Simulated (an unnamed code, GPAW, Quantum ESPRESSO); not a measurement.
# AlP: valence-band photoemission, part 3 of 6

Wanted: projected DOS of AlP, weighted into photoemission and X-ray emission spectra, at several levels of theory.

unnamed code, Quantum ESPRESSO 7.5 and GPAW 26.7.0; DFT, PBE, plane-wave PAW, default files, scalar-relativistic (the session's first sound run).

So far. Step 3 (With PBEsol): At this level the gap is 1.43 eV on the path. Step 4 (The same cell in Quantum ESPRESSO): At this level the gap is 1.57 eV on the k-mesh of the self-consistent run, which can miss the band edges.

The database entry behind the starting cell differs from later determinations by our own check (0.1 to 0.3 % short, probably kX units), so it need not match the best structure at ambient conditions.

## Step 5: Quantum ESPRESSO: denser mesh

Level of this step: DFT, PBE, plane waves, ultrasoft GBRV pseudopotentials, scalar-relativistic (Quantum ESPRESSO).

The levels for the density of states are solved on the fixed potential, without another SCF cycle.

Contents of nscf.in:

```
&control
  calculation = 'nscf'
  prefix = 'pes'
  outdir = './tmp'
  pseudo_dir = './pp'
  verbosity = 'high'
/
&system
  ibrav = 0
  nat = 2
  ntyp = 2
  ecutwfc = 40.0
  ecutrho = 200.0
  occupations = 'smearing'
  nbnd = 12
  smearing = 'fd'
  degauss = 0.00147
/
&electrons
  conv_thr = 2e-09
  mixing_beta = 0.5
  electron_maxstep = 120
  diago_full_acc = .true.
/
ATOMIC_SPECIES
P 30.9738 p_pbe_v1.5.uspp.F.UPF
Al 26.9815 al_pbe_v1.uspp.F.UPF
CELL_PARAMETERS angstrom
 0.000000000 2.725500000 2.725500000
 2.725500000 0.000000000 2.725500000
 2.725500000 2.725500000 0.000000000
ATOMIC_POSITIONS crystal
P 0.750000000 0.750000000 0.750000000
Al 0.000000000 0.000000000 0.000000000
K_POINTS automatic
14 14 14 0 0 0
```

Command:

```console
> OMP_NUM_THREADS=1 mpirun -n 4 pw.x -nk 4 -in nscf.in > nscf.out
```

The program printed:

```text
[banner, memory and clock lines left out]
Program PWSCF v.7.5 starts

          URL

     Atomic positions and unit cell read from directory:
     ./tmp/pes.save/

     Message from routine setup:
     using ibrav=0 with symmetry is DISCOURAGED, use correct ibrav instead

     G-vector sticks info

     bravais-lattice index     =            0
     lattice parameter (alat)  =       7.2838  a.u.
     unit-cell volume          =     273.2531 (a.u.)^3
     number of atoms/cell      =            2
     number of atomic types    =            2
     number of electrons       =         8.00
     number of Kohn-Sham states=           12
     kinetic-energy cutoff     =      40.0000  Ry
     charge density cutoff     =     200.0000  Ry
     Exchange-correlation= SLA  PW   PBE  PBE
                           (   1   4   3   4   0   0   0)

     celldm(1)=   7.283834  celldm(2)=   0.000000  celldm(3)=   0.000000
     celldm(4)=   0.000000  celldm(5)=   0.000000  celldm(6)=   0.000000

     crystal axes: (cart. coord. in units of alat)
               a(1) = (   0.000000   0.707107   0.707107 )
               a(2) = (   0.707107   0.000000   0.707107 )
               a(3) = (   0.707107   0.707107   0.000000 )

     reciprocal axes: (cart. coord. in units 2 pi/alat)
               b(1) = ( -0.707107  0.707107  0.707107 )
               b(2) = (  0.707107 -0.707107  0.707107 )
               b(3) = (  0.707107  0.707107 -0.707107 )

     PseudoPot. # 1 for P  read from file:
     ./pp/p_pbe_v1.5.uspp.F.UPF
     Pseudo is Ultrasoft + core correction, Zval =  5.0
     Generated by new atomic code, or converted to UPF format
     Using radial grid of  903 points,  6 beta functions with:
                l(1) =   0
                l(2) =   0
                l(3) =   1
                l(4) =   1
                l(5) =   2
                l(6) =   2
     Q(r) pseudized with  8 coefficients,  rinner =    1.300   1.300   1.300
                                                       1.300   1.300

     PseudoPot. # 2 for Al read from file:
     ./pp/al_pbe_v1.uspp.F.UPF
     Pseudo is Ultrasoft + core correction, Zval =  3.0
     Generated by new atomic code, or converted to UPF format
     Using radial grid of  893 points,  3 beta functions with:
                l(1) =   0
                l(2) =   1
                l(3) =   2
     Q(r) pseudized with  8 coefficients,  rinner =    0.900   0.900   0.900
                                                       0.900   0.900

     atomic species   valence    mass     pseudopotential
     P                 5.00    30.97380     P ( 1.00)
     Al                3.00    26.98150     Al( 1.00)

     24 Sym. Ops. (no inversion) found

                                    s                        frac. trans.

      isym =  1     identity

 cryst.   s( 1) = (     1          0          0      )
                  (     0          1          0      )
                  (     0          0          1      )

 cart.    s( 1) = (  1.0000000 -0.0000000  0.0000000 )
                  ( -0.0000000  1.0000000  0.0000000 )
                  ( -0.0000000  0.0000000  1.0000000 )

      isym =  2     180 deg rotation - cart. axis [0,0,1]

 cryst.   s( 2) = (     0          1         -1      )
                  (     1          0         -1      )
                  (     0          0         -1      )

 cart.    s( 2) = ( -1.0000000  0.0000000  0.0000000 )
                  (  0.0000000 -1.0000000  0.0000000 )
                  (  0.0000000 -0.0000000  1.0000000 )

      isym =  3     180 deg rotation - cart. axis [0,1,0]

 cryst.   s( 3) = (     0         -1          1      )
                  (     0         -1          0      )
                  (     1         -1          0      )

 cart.    s( 3) = ( -1.0000000 -0.0000000 -0.0000000 )
                  (  0.0000000  1.0000000 -0.0000000 )
                  (  0.0000000  0.0000000 -1.0000000 )

      isym =  4     180 deg rotation - cart. axis [1,0,0]

 cryst.   s( 4) = (    -1          0          0      )
                  (    -1          0          1      )
                  (    -1          1          0      )

 cart.    s( 4) = (  1.0000000  0.0000000 -0.0000000 )
                  ( -0.0000000 -1.0000000 -0.0000000 )
                  ( -0.0000000 -0.0000000 -1.0000000 )

      isym =  5     120 deg rotation - cart. axis [-1,-1,-1]

 cryst.   s( 5) = (     0          0          1      )
[...]
cart.    s( 5) = (  0.0000000  1.0000000 -0.0000000 )
[...]
isym =  6     120 deg rotation - cart. axis [-1,1,1]

 cryst.   s( 6) = (     1         -1          0      )
[...]
cart.    s( 6) = ( -0.0000000 -1.0000000 -0.0000000 )
[...]
isym =  7     120 deg rotation - cart. axis [1,1,-1]

 cryst.   s( 7) = (    -1          1          0      )
[...]
cart.    s( 7) = ( -0.0000000  1.0000000  0.0000000 )
[...]
isym =  8     120 deg rotation - cart. axis [1,-1,1]

 cryst.   s( 8) = (     0          0         -1      )
[...]
cart.    s( 8) = (  0.0000000 -1.0000000  0.0000000 )
[...]
isym =  9     120 deg rotation - cart. axis [1,1,1]

 cryst.   s( 9) = (     0          1          0      )
[...]
cart.    s( 9) = ( -0.0000000  0.0000000  1.0000000 )
[...]
isym = 10     120 deg rotation - cart. axis [-1,1,-1]

 cryst.   s(10) = (    -1          0          1      )
[...]
cart.    s(10) = (  0.0000000 -0.0000000  1.0000000 )
[...]
isym = 11     120 deg rotation - cart. axis [1,-1,-1]

 cryst.   s(11) = (     1          0         -1      )
[...]
cart.    s(11) = (  0.0000000  0.0000000 -1.0000000 )
[...]
isym = 12     120 deg rotation - cart. axis [-1,-1,1]

 cryst.   s(12) = (     0         -1          0      )
[...]
cart.    s(12) = ( -0.0000000 -0.0000000 -1.0000000 )
[...]
isym = 13     inv. 180 deg rotation - cart. axis [1,1,0]

 cryst.   s(13) = (     1          0         -1      )
[...]
cart.    s(13) = (  0.0000000 -1.0000000  0.0000000 )
[...]
isym = 14     inv. 180 deg rotation - cart. axis [1,-1,0]

 cryst.   s(14) = (     0          1          0      )
[...]
cart.    s(14) = ( -0.0000000  1.0000000  0.0000000 )
[...]
isym = 15     inv.  90 deg rotation - cart. axis [0,0,-1]

 cryst.   s(15) = (     0         -1          0      )
[...]
13.6506  13.6506  15.3096  19.4137

     occupation numbers
     1.0000   1.0000   1.0000   1.0000   0.0000   0.0000   0.0000   0.0000
     0.0000   0.0000   0.0000   0.0000

          k = 0.2525 0.2525-0.2525 (  1161 PWs)   bands (ev):

    -5.2678   0.4059   4.3972   4.3972   8.0490  10.0525  10.0525  13.1635
    14.5031  14.5031  15.5212  20.2776

     occupation numbers
     1.0000   1.0000   1.0000   1.0000   0.0000   0.0000   0.0000   0.0000
     0.0000   0.0000   0.0000   0.0000

          k = 0.3030 0.3030-0.3030 (  1170 PWs)   bands (ev):

    -4.9381  -0.2603   4.3131   4.3131   7.9177   9.9241   9.9241  13.3358
    15.6270  15.6270  16.3061  18.7546

     occupation numbers
     1.0000   1.0000   1.0000   1.0000   0.0000   0.0000   0.0000   0.0000
     0.0000   0.0000   0.0000   0.0000

          k =-0.3536-0.3536 0.3536 (  1170 PWs)   bands (ev):

    -4.8005  -0.5113   4.2844   4.2844   7.8733   9.8742   9.8742  13.3449
    16.5510  16.5510  16.8758  17.6829

     occupation numbers
     1.0000   1.0000   1.0000   1.0000   0.0000   0.0000   0.0000   0.0000
     0.0000   0.0000   0.0000   0.0000

          k = 0.1010-0.0000 0.0000 (  1199 PWs)   bands (ev):

[...]
occupation numbers
[...]
k = 0.1515 0.0505-0.0505 (  1181 PWs)   bands (ev):

[...]
occupation numbers
[...]
k = 0.2020 0.1010-0.1010 (  1172 PWs)   bands (ev):

[...]
occupation numbers
[...]
k = 0.2525 0.1515-0.1515 (  1173 PWs)   bands (ev):

[...]
occupation numbers
[...]
k = 0.3030 0.2020-0.2020 (  1164 PWs)   bands (ev):

[...]
occupation numbers
[...]
k = 0.3536 0.2525-0.2525 (  1163 PWs)   bands (ev):

[...]
occupation numbers
[...]
k =-0.3030-0.4041 0.4041 (  1172 PWs)   bands (ev):

[...]
occupation numbers
[...]
k =-0.2525-0.3536 0.3536 (  1170 PWs)   bands (ev):

[...]
occupation numbers
[...]
k =-0.2020-0.3030 0.3030 (  1168 PWs)   bands (ev):

[...]
k =-0.1515-0.2525 0.2525 (  1172 PWs)   bands (ev):

[...]
k =-0.1010-0.2020 0.2020 (  1174 PWs)   bands (ev):

[...]
k =-0.0505-0.1515 0.1515 (  1170 PWs)   bands (ev):

[...]
k = 0.0000-0.1010 0.1010 (  1185 PWs)   bands (ev):

[...]
k = 0.2020-0.0000 0.0000 (  1179 PWs)   bands (ev):

[...]
k = 0.2525 0.0505-0.0505 (  1170 PWs)   bands (ev):

[...]
k = 0.3030 0.1010-0.1010 (  1170 PWs)   bands (ev):

[...]
k = 0.3536 0.1515-0.1515 (  1167 PWs)   bands (ev):

[...]
k = 0.4041 0.2020-0.2020 (  1167 PWs)   bands (ev):

[...]
k =-0.2525-0.4546 0.4546 (  1165 PWs)   bands (ev):

[...]
k =-0.2020-0.4041 0.4041 (  1164 PWs)   bands (ev):

[...]
k =-0.1515-0.3536 0.3536 (  1168 PWs)   bands (ev):

[...]
k =-0.1010-0.3030 0.3030 (  1161 PWs)   bands (ev):

[...]
k =-0.0505-0.2525 0.2525 (  1173 PWs)   bands (ev):

[...]
k =-0.0000-0.2020 0.2020 (  1167 PWs)   bands (ev):

[...]
k = 0.3030-0.0000 0.0000 (  1178 PWs)   bands (ev):

[...]
k = 0.3536 0.0505-0.0505 (  1172 PWs)   bands (ev):

[...]
k =-0.2020-0.5051 0.5051 (  1164 PWs)   bands (ev):

[...]
k =-0.1515-0.4546 0.4546 (  1167 PWs)   bands (ev):

[...]
k =-0.1010-0.4041 0.4041 (  1164 PWs)   bands (ev):

[...]
k = 0.4041-0.0000 0.0000 (  1182 PWs)   bands (ev):

[...]
k = 0.0000-0.4041 0.4041 (  1167 PWs)   bands (ev):

[...]
k = 0.5556 0.0505-0.0505 (  1172 PWs)   bands (ev):

[...]
k = 0.0000-0.5051 0.5051 (  1154 PWs)   bands (ev):

[...]
k = 0.6061-0.0000 0.0000 (  1170 PWs)   bands (ev):

[...]
k =-0.7071 0.0000 0.0000 (  1162 PWs)   bands (ev):

[...]
k = 0.2020 0.1010 0.0000 (  1176 PWs)   bands (ev):

[...]
k = 0.2525 0.1515-0.0505 (  1176 PWs)   bands (ev):

[...]
k = 0.3030 0.2020-0.1010 (  1167 PWs)   bands (ev):

[...]
k = 0.3536 0.2525-0.1515 (  1160 PWs)   bands (ev):

[...]
k = 0.3030 0.1010 0.0000 (  1168 PWs)   bands (ev):

[...]
k = 0.3536 0.1515-0.0505 (  1170 PWs)   bands (ev):

[...]
k = 0.4041 0.2020-0.1010 (  1168 PWs)   bands (ev):

[...]
k = 0.4041 0.1010-0.0000 (  1168 PWs)   bands (ev):

[...]
k = 0.4546 0.1515-0.0505 (  1168 PWs)   bands (ev):

[...]
k = 0.5051 0.1010 0.0000 (  1166 PWs)   bands (ev):

[...]
k = 0.0000-0.4041 0.5051 (  1162 PWs)   bands (ev):

[...]
k = 0.0000-0.5051 0.6061 (  1161 PWs)   bands (ev):

[...]
k =-0.7071 0.1010 0.0000 (  1166 PWs)   bands (ev):

[...]
k = 0.4041 0.2020 0.0000 (  1169 PWs)   bands (ev):

[...]
k =-0.1010-0.4041 0.6061 (  1170 PWs)   bands (ev):

[...]
k =-0.0505-0.3536 0.5556 (  1171 PWs)   bands (ev):

[...]
k =-0.0000-0.3030 0.5051 (  1168 PWs)   bands (ev):

[...]
occupation numbers
[...]
k =-0.1010-0.5051 0.7071 (  1169 PWs)   bands (ev):

[...]
occupation numbers
[...]
k =-0.0505-0.4546 0.6566 (  1163 PWs)   bands (ev):

[...]
occupation numbers
[...]
k =-0.0000-0.4041 0.6061 (  1168 PWs)   bands (ev):

[...]
occupation numbers
[...]
k =-0.7071 0.2020-0.0000 (  1172 PWs)   bands (ev):

    -4.0993  -0.0745   2.2669   2.4502   7.9932   8.9378  13.2827  13.6311
    16.3071  16.9496  18.3150  18.9792

     occupation numbers
     1.0000   1.0000   1.0000   1.0000   0.0000   0.0000   0.0000   0.0000
     0.0000   0.0000   0.0000   0.0000

          k =-0.1010-0.4041 0.7071 (  1167 PWs)   bands (ev):

    -4.2000   0.1404   1.8350   2.6152   9.1704  10.3946  10.8744  12.9820
    15.2004  16.6735  18.7147  20.0099

     occupation numbers
     1.0000   1.0000   1.0000   1.0000   0.0000   0.0000   0.0000   0.0000
     0.0000   0.0000   0.0000   0.0000

          k =-0.0505-0.3536 0.6566 (  1166 PWs)   bands (ev):

    -4.1249   0.1120   1.7552   2.4701   9.3099  10.6684  11.2754  11.9419
    15.5356  17.1347  18.1811  19.9899

     occupation numbers
     1.0000   1.0000   1.0000   1.0000   0.0000   0.0000   0.0000   0.0000
     0.0000   0.0000   0.0000   0.0000

          k =-0.7071 0.3030-0.0000 (  1160 PWs)   bands (ev):

    -4.0816   0.0803   1.9128   2.2402   9.1252  10.3122  11.7596  11.9187
    16.3477  16.9493  18.3816  19.1999

     occupation numbers
     1.0000   1.0000   1.0000   1.0000   0.0000   0.0000   0.0000   0.0000
     0.0000   0.0000   0.0000   0.0000

     the Fermi energy is     5.5216 ev
     (compare with:     6.2628 eV, computed in scf)

     XML data file, pseudopotentials, collected wavefunctions

```

Numbers from this step:

```
Fermi energy : 5.522 eV
```

[end of part 3 of 6]

[Logs are printed without paths, hosts, clocks, repeated set-up lines and the standing remarks that a program may print on its own settings, such as how far it seeks lower states.]

[Hosts, paths, dates, database ids (printed as entryN), source tags and the programs' standing remarks are cut or masked in the printed files.]

[Maps of the electrostatic potential energy from the unnamed code leave out the sawtooth potential of an applied field or a dipole correction, so their vacuum need not be flat; work functions include it.]

[Peak lists hold at most the 14 tallest peaks of each spectrum; further lines can be left out.]
